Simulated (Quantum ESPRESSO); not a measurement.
# Collinear magnetic orders of LiVS2 with Quantum ESPRESSO, part 2 of 2

A self-consistent run ends on one state, which hangs on the start. Several orders of LiVS2 are started in Quantum ESPRESSO and their energies compared.

Quantum ESPRESSO 7.5; LDA; plane waves with GBRV 1.5 LDA potentials, no spin-orbit coupling.

So far, absolute magnetization (μB): step 3 (start 2: antiferro q=(0,1/2,0) +−) 2.14.

## Step 7: The lowest state again, with its states saved

pw.in

```
&CONTROL
  calculation = 'scf'
  prefix = 'pwscf'
  outdir = './tmp'
  pseudo_dir = './pseudo'
  disk_io = 'low'
/
&SYSTEM
  ibrav = 0
  celldm(1) = 8
  nat = 8
  ntyp = 4
  ecutwfc = 40
  ecutrho = 280
  nbnd = 43
  occupations = 'smearing'
  smearing = 'fd'
  degauss = 0.00367493
  nspin = 2
  starting_magnetization(1) = 0
  starting_magnetization(2) = 0.1538
  starting_magnetization(3) = -0.1538
  starting_magnetization(4) = 0
/
&ELECTRONS
  conv_thr = 1.6d-08
  electron_maxstep = 150
  mixing_beta = 0.3
/
ATOMIC_SPECIES
Li      6.9400 li_lda_v1.4.uspp.F.UPF
V1     50.9415 v_lda_v1.4.uspp.F.UPF
V2     50.9415 v_lda_v1.4.uspp.F.UPF
S      32.0600 s_lda_v1.4.uspp.F.UPF
CELL_PARAMETERS alat
   0.7984801523841    0.0000000000000    0.0000000000000
  -0.7984801523841    1.3830081927586    0.0000000000000
   0.0000000000000    0.0000000000000    1.4499159906957
ATOMIC_POSITIONS crystal
Li      0.0000000000    0.0000000000    0.5000000000
Li      0.0000000000    0.5000000000    0.5000000000
V1      0.0000000000    0.0000000000    0.0000000000
V2      0.0000000000    0.5000000000    0.0000000000
S       0.3333333333    0.3333333334    0.2350000000
S       0.3333333333    0.8333333333    0.2350000000
S       0.6666666667    0.1666666666    0.7650000000
S       0.6666666667    0.6666666666    0.7650000000
K_POINTS automatic
6 3 6 0 0 0
```

On the command line:

```
> OMP_NUM_THREADS=1 mpirun -n 4 pw.x -nk 4 -in pw.in > pw.out
```

The log of the run:

```text
     [... lines left out ...]
Program PWSCF v.7.5 starts
     [... lines left out ...]
     number of atoms/cell      =            8
     [... lines left out ...]
     number of electrons       =        56.00
     number of Kohn-Sham states=           43
     kinetic-energy cutoff     =      40.0000  Ry
     charge density cutoff     =     280.0000  Ry
     scf convergence threshold =      1.6E-08
     [... lines left out ...]
      4 Sym. Ops., with inversion, found
     [... lines left out ...]
     number of k points=    40  Fermi-Dirac smearing, width (Ry)=  0.0037
     [... lines left out ...]
     iteration # 18     ecut=    40.00 Ry     beta= 0.30
     [... lines left out ...]
     Magnetic moment per site  (integrated on atomic sphere of radius R)
     atom   1 (R=0.248)  charge=  2.3849  magn= -0.0001
     atom   2 (R=0.248)  charge=  2.3849  magn=  0.0001
     atom   3 (R=0.236)  charge= 10.8084  magn=  0.8552
     atom   4 (R=0.236)  charge= 10.8085  magn= -0.8552
     atom   5 (R=0.236)  charge=  4.1980  magn= -0.0009
     atom   6 (R=0.236)  charge=  4.1980  magn=  0.0010
     atom   7 (R=0.236)  charge=  4.1980  magn=  0.0010
     atom   8 (R=0.236)  charge=  4.1980  magn= -0.0009
     [... lines left out ...]
     the Fermi energy is     8.8036 ev
!    total energy              =    -415.79515369 Ry
     estimated scf accuracy    <          6.0E-09 Ry
     smearing contrib. (-TS)   =      -0.00189791 Ry
     [... lines left out ...]
     total magnetization       =    -0.00 Bohr mag/cell
     absolute magnetization    =     2.14 Bohr mag/cell
     convergence has been achieved in  18 iterations
```

The job ended after 86 s (4 MPI ranks of Arm Neoverse V2, shared host; peak memory 0.8 GiB).

This step gave:

```yaml
smearing_term_ts: 0.02582 eV
magnetization: 0 μB
absolute_magnetization: 2.139 μB
final_state: antiferromagnetic
largest_moment: 0.8552 μB
```

## Step 8: Another way to count moments

projwfc.x projects the saved states on orthogonalised atomic orbitals of the pseudopotential files.

The log of the run:

```text
[banner, memory and clock lines left out]
Program PROJWFC v.7.5 starts

     [... lines left out ...]
     IMPORTANT: XC functional enforced from input :
     Exchange-correlation= PZ
                           (   1   1   0   0   0   0   0)
     Any further DFT definition will be discarded
     Please, verify this is what you really want

     G-vector sticks info

     Check: negative core charge=   -0.000001

     negative rho (up, down):  9.161E-04 9.161E-04

     Gaussian broadening (read from input): ngauss,degauss=   0    0.010000

     Calling projwave ....

  Problem Sizes
  natomwfc =           46
  nbnd     =           43
  nkstot   =           80
  npwx     =         3525
  nkb      =          126

     Atomic states used for projection
     (read from pseudopotential files):

     state #   1: atom   1 (Li ), wfc  1 (l=0 m= 1)
     state #   2: atom   1 (Li ), wfc  2 (l=0 m= 1)
     state #   3: atom   1 (Li ), wfc  3 (l=1 m= 1)
     state #   4: atom   1 (Li ), wfc  3 (l=1 m= 2)
     state #   5: atom   1 (Li ), wfc  3 (l=1 m= 3)
     state #   6: atom   2 (Li ), wfc  1 (l=0 m= 1)
     state #   7: atom   2 (Li ), wfc  2 (l=0 m= 1)
     state #   8: atom   2 (Li ), wfc  3 (l=1 m= 1)
     state #   9: atom   2 (Li ), wfc  3 (l=1 m= 2)
     state #  10: atom   2 (Li ), wfc  3 (l=1 m= 3)
     state #  11: atom   3 (V1 ), wfc  1 (l=0 m= 1)
     state #  12: atom   3 (V1 ), wfc  2 (l=1 m= 1)
     state #  13: atom   3 (V1 ), wfc  2 (l=1 m= 2)
     state #  14: atom   3 (V1 ), wfc  2 (l=1 m= 3)
     state #  15: atom   3 (V1 ), wfc  3 (l=0 m= 1)
     state #  16: atom   3 (V1 ), wfc  4 (l=2 m= 1)
     state #  17: atom   3 (V1 ), wfc  4 (l=2 m= 2)
     state #  18: atom   3 (V1 ), wfc  4 (l=2 m= 3)
     state #  19: atom   3 (V1 ), wfc  4 (l=2 m= 4)
     state #  20: atom   3 (V1 ), wfc  4 (l=2 m= 5)
     state #  21: atom   4 (V2 ), wfc  1 (l=0 m= 1)
     state #  22: atom   4 (V2 ), wfc  2 (l=1 m= 1)
     state #  23: atom   4 (V2 ), wfc  2 (l=1 m= 2)
     state #  24: atom   4 (V2 ), wfc  2 (l=1 m= 3)
     state #  25: atom   4 (V2 ), wfc  3 (l=0 m= 1)
     state #  26: atom   4 (V2 ), wfc  4 (l=2 m= 1)
     state #  27: atom   4 (V2 ), wfc  4 (l=2 m= 2)
     state #  28: atom   4 (V2 ), wfc  4 (l=2 m= 3)
     state #  29: atom   4 (V2 ), wfc  4 (l=2 m= 4)
     state #  30: atom   4 (V2 ), wfc  4 (l=2 m= 5)
     state #  31: atom   5 (S  ), wfc  1 (l=0 m= 1)
     state #  32: atom   5 (S  ), wfc  2 (l=1 m= 1)
     state #  33: atom   5 (S  ), wfc  2 (l=1 m= 2)
     state #  34: atom   5 (S  ), wfc  2 (l=1 m= 3)
     state #  35: atom   6 (S  ), wfc  1 (l=0 m= 1)
     state #  36: atom   6 (S  ), wfc  2 (l=1 m= 1)
     state #  37: atom   6 (S  ), wfc  2 (l=1 m= 2)
     state #  38: atom   6 (S  ), wfc  2 (l=1 m= 3)
     state #  39: atom   7 (S  ), wfc  1 (l=0 m= 1)
     state #  40: atom   7 (S  ), wfc  2 (l=1 m= 1)
     state #  41: atom   7 (S  ), wfc  2 (l=1 m= 2)
     state #  42: atom   7 (S  ), wfc  2 (l=1 m= 3)
     state #  43: atom   8 (S  ), wfc  1 (l=0 m= 1)
     state #  44: atom   8 (S  ), wfc  2 (l=1 m= 1)
     state #  45: atom   8 (S  ), wfc  2 (l=1 m= 2)
     state #  46: atom   8 (S  ), wfc  2 (l=1 m= 3)

 [... projections of the bands left out ...]

Lowdin Charges:

     Atom #   1: total charge =   3.3576, s =  2.2632, p =  1.0944, d =  0.0000,
                 spin up      =   1.6787, s =  1.1307,
                 spin up      =   1.6787, p =  0.5480, pz=  0.2147, px=  0.1680, py=  0.1652,
                 spin up      =   1.6787, d =  0.0000, dz2=  0.0000, dxz=  0.0000, dyz=  0.0000, dx2-y2=  0.0000, dxy=  0.0000,
                 spin down    =   1.6788, s =  1.1324,
                 spin down    =   1.6788, p =  0.5464, pz=  0.2167, px=  0.1637, py=  0.1659,
                 spin down    =   1.6788, d =  0.0000, dz2=  0.0000, dxz=  0.0000, dyz=  0.0000, dx2-y2=  0.0000, dxy=  0.0000,
                 polarization =  -0.0001, s = -0.0017, p =  0.0016, d =  0.0000,
[...]
spin up      =   1.6788, p =  0.5464, pz=  0.2167, px=  0.1637, py=  0.1659,
                 spin up      =   1.6788, d =  0.0000, dz2=  0.0000, dxz=  0.0000, dyz=  0.0000, dx2-y2=  0.0000, dxy=  0.0000,
                 spin down    =   1.6787, s =  1.1307,
                 spin down    =   1.6787, p =  0.5480, pz=  0.2147, px=  0.1680, py=  0.1652,
                 spin down    =   1.6787, d =  0.0000, dz2=  0.0000, dxz=  0.0000, dyz=  0.0000, dx2-y2=  0.0000, dxy=  0.0000,
                 polarization =   0.0001, s =  0.0017, p = -0.0016, d =  0.0000,
     Atom #   3: total charge =  12.2776, s =  2.4191, p =  5.9946, d =  3.8640,
                 spin up      =   6.6576, s =  1.2122,
                 spin up      =   6.6576, p =  2.9974, pz=  0.9990, px=  0.9992, py=  0.9992,
                 spin up      =   6.6576, d =  2.4481, dz2=  0.5536, dxz=  0.4714, dyz=  0.4544, dx2-y2=  0.4439, dxy=  0.5248,
                 spin down    =   5.6200, s =  1.2069,
                 spin down    =   5.6200, p =  2.9972, pz=  0.9989, px=  0.9991, py=  0.9991,
                 spin down    =   5.6200, d =  1.4159, dz2=  0.2571, dxz=  0.3315, dyz=  0.3420, dx2-y2=  0.2596, dxy=  0.2256,
                 polarization =   1.0376, s =  0.0052, p =  0.0002, d =  1.0322,
     Atom #   4: total charge =  12.2777, s =  2.4191, p =  5.9946, d =  3.8640,
                 spin up      =   5.6200, s =  1.2069,
                 spin up      =   5.6200, p =  2.9972, pz=  0.9989, px=  0.9991, py=  0.9991,
                 spin up      =   5.6200, d =  1.4159, dz2=  0.2571, dxz=  0.3315, dyz=  0.3420, dx2-y2=  0.2596, dxy=  0.2256,
                 spin down    =   6.6577, s =  1.2122,
                 spin down    =   6.6577, p =  2.9974, pz=  0.9990, px=  0.9992, py=  0.9992,
                 spin down    =   6.6577, d =  2.4481, dz2=  0.5536, dxz=  0.4714, dyz=  0.4544, dx2-y2=  0.4439, dxy=  0.5248,
                 polarization =  -1.0377, s = -0.0052, p = -0.0002, d = -1.0323,
     Atom #   5: total charge =   6.1053, s =  1.5801, p =  4.5252, d =  0.0000,
                 spin up      =   3.0540, s =  0.7899,
                 spin up      =   3.0540, p =  2.2640, pz=  0.7702, px=  0.7507, py=  0.7432,
                 spin up      =   3.0540, d =  0.0000, dz2=  0.0000, dxz=  0.0000, dyz=  0.0000, dx2-y2=  0.0000, dxy=  0.0000,
                 spin down    =   3.0513, s =  0.7902,
                 spin down    =   3.0513, p =  2.2612, pz=  0.7684, px=  0.7432, py=  0.7495,
                 spin down    =   3.0513, d =  0.0000, dz2=  0.0000, dxz=  0.0000, dyz=  0.0000, dx2-y2=  0.0000, dxy=  0.0000,
                 polarization =   0.0026, s = -0.0002, p =  0.0029, d =  0.0000,
     Atom #   6: total charge =   6.1053, s =  1.5801, p =  4.5252, d =  0.0000,
                 spin up      =   3.0513, s =  0.7902,
                 spin up      =   3.0513, p =  2.2612, pz=  0.7684, px=  0.7432, py=  0.7495,
                 spin up      =   3.0513, d =  0.0000, dz2=  0.0000, dxz=  0.0000, dyz=  0.0000, dx2-y2=  0.0000, dxy=  0.0000,
                 spin down    =   3.0540, s =  0.7899,
                 spin down    =   3.0540, p =  2.2640, pz=  0.7702, px=  0.7507, py=  0.7432,
                 spin down    =   3.0540, d =  0.0000, dz2=  0.0000, dxz=  0.0000, dyz=  0.0000, dx2-y2=  0.0000, dxy=  0.0000,
                 polarization =  -0.0026, s =  0.0002, p = -0.0029, d =  0.0000,
     Atom #   7: total charge =   6.1053, s =  1.5801, p =  4.5252, d =  0.0000,
                 spin up      =   3.0513, s =  0.7902,
                 spin up      =   3.0513, p =  2.2612, pz=  0.7684, px=  0.7432, py=  0.7495,
                 spin up      =   3.0513, d =  0.0000, dz2=  0.0000, dxz=  0.0000, dyz=  0.0000, dx2-y2=  0.0000, dxy=  0.0000,
                 spin down    =   3.0540, s =  0.7899,
                 spin down    =   3.0540, p =  2.2640, pz=  0.7702, px=  0.7507, py=  0.7432,
                 spin down    =   3.0540, d =  0.0000, dz2=  0.0000, dxz=  0.0000, dyz=  0.0000, dx2-y2=  0.0000, dxy=  0.0000,
                 polarization =  -0.0026, s =  0.0002, p = -0.0029, d =  0.0000,
     Atom #   8: total charge =   6.1053, s =  1.5801, p =  4.5252, d =  0.0000,
                 spin up      =   3.0540, s =  0.7899,
                 spin up      =   3.0540, p =  2.2640, pz=  0.7702, px=  0.7507, py=  0.7432,
                 spin up      =   3.0540, d =  0.0000, dz2=  0.0000, dxz=  0.0000, dyz=  0.0000, dx2-y2=  0.0000, dxy=  0.0000,
                 spin down    =   3.0513, s =  0.7902,
                 spin down    =   3.0513, p =  2.2612, pz=  0.7684, px=  0.7432, py=  0.7495,
                 spin down    =   3.0513, d =  0.0000, dz2=  0.0000, dxz=  0.0000, dyz=  0.0000, dx2-y2=  0.0000, dxy=  0.0000,
                 polarization =   0.0026, s = -0.0002, p =  0.0029, d =  0.0000,
     Spilling Parameter:   0.0055
```

Run time: 2.5 s. Hardware: 4 MPI ranks; peak memory 0.32 GiB; 10 s of CPU time.

| atom | moment in the sphere (μB) | Löwdin moment (μB) | Löwdin charge (e) |
| --- | --- | --- | --- |
| Li1 | 0.000 | 0.000 | 3.358 |
| Li2 | 0.000 | 0.000 | 3.358 |
| V3 | 0.855 | 1.038 | 12.278 |
| V4 | -0.855 | -1.038 | 12.278 |
| S5 | -0.001 | 0.003 | 6.105 |
| S6 | 0.001 | -0.003 | 6.105 |
| S7 | 0.001 | -0.003 | 6.105 |
| S8 | -0.001 | 0.003 | 6.105 |

## Step 9: What came out

| Property | Result |
| --- | --- |
| lowest state found | antiferromagnetic (from antiferro q=(0,1/2,0) +-) |
| largest site moment | 0.855 μB |
| state without moments | 24.7 meV a seeded atom higher |

**Reading.** At this level spin polarisation gains little. 1 start lost its moments. The largest moment reads 0.86 μB in the sphere and 1.04 μB by Löwdin projection; a site moment hangs on how space is shared out. This is the lowest of 3 collinear or spinless starts, no proof of the ground state. 1 further start did not converge. No Hubbard term acts here. In such compounds local and semilocal functionals without one often delocalise the d electrons, and can shrink or lose moments and miss the size, sign and order of the couplings.

[Logs and program files are shortened in this print: banners, set-up blocks, solver, clock and traceback lines can be left out without a mark of their own.]

[Logs are printed without paths, hosts, clocks, repeated set-up lines and the standing remarks that a program may print on its own settings, such as how far it seeks lower states.]

[Hosts, paths, dates, database ids (printed as entryN), source tags and the programs' standing remarks are cut or masked in the printed files.]

[Where a cell is said to come from a database of computed structures, the database is the Materials Project.]
